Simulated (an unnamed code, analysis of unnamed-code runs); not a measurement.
**Preparing SrCl2 (Fm-3m) as a host crystal**

Aim: the runs on the perfect crystal SrCl2 (Fm-3m) that a defect calculation needs first.

Main program and level: unnamed code; plane-wave PAW DFT, r2SCAN; relaxation of the host's cell and atoms, in the first sound run; inputs show where later runs differ.

Report form: the programs' logs are mostly left out.

**1. Starting point**

Symmetry: Fm-3m, No. 225, cubic system. The conventional cell has a = 6.999 Å, b = 6.999 Å, c = 6.999 Å, α = 90.00°, β = 90.00°, γ = 90.00°. Nearest to Sr lie 8 Cl at 3.03 Å. Cl has 4 Sr at 3.03 Å nearest. Farther neighbours and most contacts between anions are not listed.

**2. Host cell relaxation**

Lattice and positions are set free, within the symmetry that the program keeps.

The input, cell/input.yaml:

```yaml
crystal:
  lattice:
    - [0.0, 3.4997473, 3.4997473]
    - [3.4997473, 0.0, 3.4997473]
    - [3.4997473, 3.4997473, 0.0]
  atoms:
    - { symbol: Sr, position: [0.0, 0.0, 0.0] }
    - { symbol: Cl, position: [0.75, 0.75, 0.75] }
    - { symbol: Cl, position: [0.25, 0.25, 0.25] }
basis:
  ecutwfc: 500
  xc_grid: 2
hamiltonian:
  xc: r2scan
kpoints:
  mp_grid: { grid: [7, 7, 7] }
scf:
  occupations: { method: fixed }
  max_iter: 100
relax:
  f_tol: 0.005
  max_steps: 60
  cell: {}
output:
  forces: true
  stress: true
checkpoint:
  write: "../cell.run"
  compress: false
  write_wavefunctions: false
  write_every: 100000
```

Run with:

```
dft run input.yaml --threads 4 --pin off --max-ram 7536MiB --backend cpu --events-out ev --progress --plain --runs-dir out
```

Wall time 0.99 s (4 threads of AMD EPYC 9R45, shared host); peak memory 0.47 GiB.

Little changed from the start: no atom moved by 0.005 Å and no cell edge by 0.1 %.

Numbers from this step:

| Item | Value |
| --- | --- |
| pressure | 7.99e-4 GPa |

**3. Primitive cell on a dense mesh**

A dense mesh gives the host's converged energy, against which the supercell's sampling is tested.

This step: plane-wave PAW DFT, r2SCAN; single point of the host's primitive cell on a dense mesh (unnamed code).

The input, dense/input.yaml:

```yaml
crystal:
  lattice:
    - [0.0, 3.4972272825, 3.4972272825]
    - [3.4972272825, 0.0, 3.4972272825]
    - [3.4972272825, 3.4972272825, 0.0]
  atoms:
    - { symbol: Sr, position: [0.0, 0.0, 0.0] }
    - { symbol: Cl, position: [0.75, 0.75, 0.75] }
    - { symbol: Cl, position: [0.25, 0.25, 0.25] }
basis:
  ecutwfc: 500
  xc_grid: 2
hamiltonian:
  xc: r2scan
kpoints:
  mp_grid: { grid: [7, 7, 7] }
scf:
  occupations: { method: fermi_dirac, width: 0.01 }
  max_iter: 80
```

Elapsed: 0.36 s, on 4 threads; peak memory 0.43 GiB.

**4. Self-consistent run**

This step: plane-wave PAW DFT, r2SCAN; single point of the defect-free supercell, a test of its k-points (unnamed code).

System of this step: SrCl2 (Fm-3m). The cell holds 48 atoms: 16 Sr and 32 Cl. Cell: a = 12.115 Å, b = 12.115 Å, c = 12.115 Å, α = 109.5°, β = 109.5°, γ = 109.5°.

The input, pristine.sampling/input.yaml:

```yaml
crystal:
  lattice:
    - [-6.994454565, 6.994454565, 6.994454565]
    - [6.994454565, -6.994454565, 6.994454565]
    - [6.994454565, 6.994454565, -6.994454565]
  atoms:
    - { symbol: Sr, position: [0.0, 0.0, 0.0] }
    - { symbol: Sr, position: [0.0, 0.25, 0.75] }
    - { symbol: Sr, position: [0.0, 0.5, 0.5] }
    - { symbol: Sr, position: [0.0, 0.75, 0.25] }
    - { symbol: Sr, position: [0.25, 0.0, 0.75] }
    - { symbol: Sr, position: [0.25, 0.25, 0.5] }
    - { symbol: Sr, position: [0.25, 0.5, 0.25] }
    - { symbol: Sr, position: [0.25, 0.75, 0.0] }
[... 36 atom lines left out ...]
    - { symbol: Cl, position: [0.75, 0.0, 0.0] }
    - { symbol: Cl, position: [0.75, 0.25, 0.75] }
    - { symbol: Cl, position: [0.75, 0.5, 0.5] }
    - { symbol: Cl, position: [0.75, 0.75, 0.25] }
basis:
  ecutwfc: 500
  xc_grid: 2
hamiltonian:
  xc: r2scan
kpoints:
  mp_grid: { grid: [1, 1, 1] }
scf:
  occupations: { method: fermi_dirac, width: 0.01 }
  max_iter: 80
```

Run time: 3.3 s. Hardware: 4 threads; peak memory 1.9 GiB; 12 s of CPU time.

This step gave:

```
energy over dense mesh : 0.003860 eV/atom
```

**5. Defect free supercell relaxed from its symmetric sites**

This cell, the one that will hold the defects, is built from the relaxed host. Symmetry fixes every atom, so this run gives the energy of the symmetric cell at the supercell's k-points, the reference for the test of stability.

This step: plane-wave PAW DFT, r2SCAN; relaxation of the defect-free supercell from its symmetric sites (unnamed code).

pristine.symmetric/input.yaml, as its differences from pristine.sampling/input.yaml of step 4:

```diff
@@ -64 +64,12 @@
   max_iter: 80
+output:
+  forces: true
+relax:
+  f_tol: 0.01
+  max_steps: 60
+  escape_saddle: false
+checkpoint:
+  write: "../pristine.symmetric.run"
+  compress: false
+  write_wavefunctions: false
+  write_every: 100000
```

It took 5.3 s on 4 threads; peak memory 1.9 GiB.

The forces vanish from the start, and no atom moves.

**6. Defect free supercell relaxed from displaced atoms**

This step: plane-wave PAW DFT, r2SCAN; relaxation of the defect-free supercell from random displacements, a test of the host's stability (unnamed code).

pristine.rattled/input.yaml, as its differences from pristine.symmetric/input.yaml of step 5:

```diff
@@ -68,6 +68,6 @@
   f_tol: 0.01
-  max_steps: 60
-  escape_saddle: false
+  max_steps: 120
+  random_displacement: { amplitude: 0.08, seed: 57 }
 checkpoint:
-  write: "../pristine.symmetric.run"
+  write: "../pristine.rattled.run"
   compress: false
```

It took 14 s on 4 threads; peak memory 1.9 GiB; 53 s of CPU time.

Step by step:

```csv
step,energy less that of the first step (eV),largest force component (eV/Å)
1,0.0000,0.4558
2,-0.4287,0.1685
3,-0.4859,0.0040
4,-0.4859,0.0039
```

The relaxation ends 10 meV an atom lower than the displaced start, with a largest force component of 0.0039 eV/Å.

**7. Results**

```yaml
primitive_cell_vectors_lengths: 4.946, 4.946, 4.946 Å
supercell_relaxed_in_its_symmetry_less_the_displaced_and_relaxed_one: 0.000 eV
energy_an_atom_at_the_zone_centre_alone_less_that_on_the_dense_mesh: 0.004 eV
```

What this shows: Step 6: The energy fell by 0.486 eV from the randomly displaced start; the atoms end within 0.005 Å of the sites as typed, once the mean shift is taken out. The displaced cell ends within 0.01 eV of the symmetric one relaxed in its symmetry, so no lower structure shows in this supercell. All at zero temperature.

[Logs are printed without paths, hosts, clocks, repeated set-up lines and the standing remarks that a program may print on its own settings, such as how far it seeks lower states.]

[Hosts, paths, dates, database ids (printed as entryN), source tags and the programs' standing remarks are cut or masked in the printed files.]

[Runs of the host that timed out are not shown.]

[For some hosts the program warned that the k-mesh of the response run may be too coarse for force constants and the static dielectric constant; such warnings are not always shown.]
